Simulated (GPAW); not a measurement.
# Calculated records

```
! title: Dielectric function and optical constants of SiC (Moissanite 3C)
! method: DFT, PBE, plane-wave PAW (GPAW data sets), scalar-relativistic, RPA, optical limit
! program: GPAW 26.7.0
! settings: response mesh 14×14×14, line width 0.15 eV, local field cutoff 50 eV, cutoff 500 eV, RPA kernel
! cost: 1 run, 4.3 s in all on 1 thread of Intel Xeon Platinum 8375C at 2.90GHz (Ice Lake), shared host (the runs of this entry)
! notes: Excitons and phonon-assisted transitions are missing; PBE gaps are as a rule too small, which pulls the onset down and ε∞ up. Distinct maxima of Im ε, read by a parabola through the highest points, lie at 6.80 eV (22), 8.32 eV (14), 9.16 eV (8.6) and 10.11 eV (6.9).
! electronic dielectric constant ε∞, mean over x, y and z (by symmetry where fewer were run) (RPA): 6.72
! main peak of Im epsilon, first axis: 6.80 eV
CELL_PARAMETERS angstrom
0.00000 2.17900 2.17900
2.17900 0.00000 2.17900
2.17900 2.17900 0.00000
ATOMIC_POSITIONS crystal
Si 0.00000 0.00000 0.00000
C 0.75000 0.75000 0.75000
```

[Machine, clock and banner lines and Python warnings are left out of the logs.]

[Logs are printed without paths, hosts, clocks, repeated set-up lines and the standing remarks that a program may print on its own settings, such as how far it seeks lower states.]

[Hosts, paths, dates, database ids (printed as entryN), source tags and the programs' standing remarks are cut or masked in the printed files.]
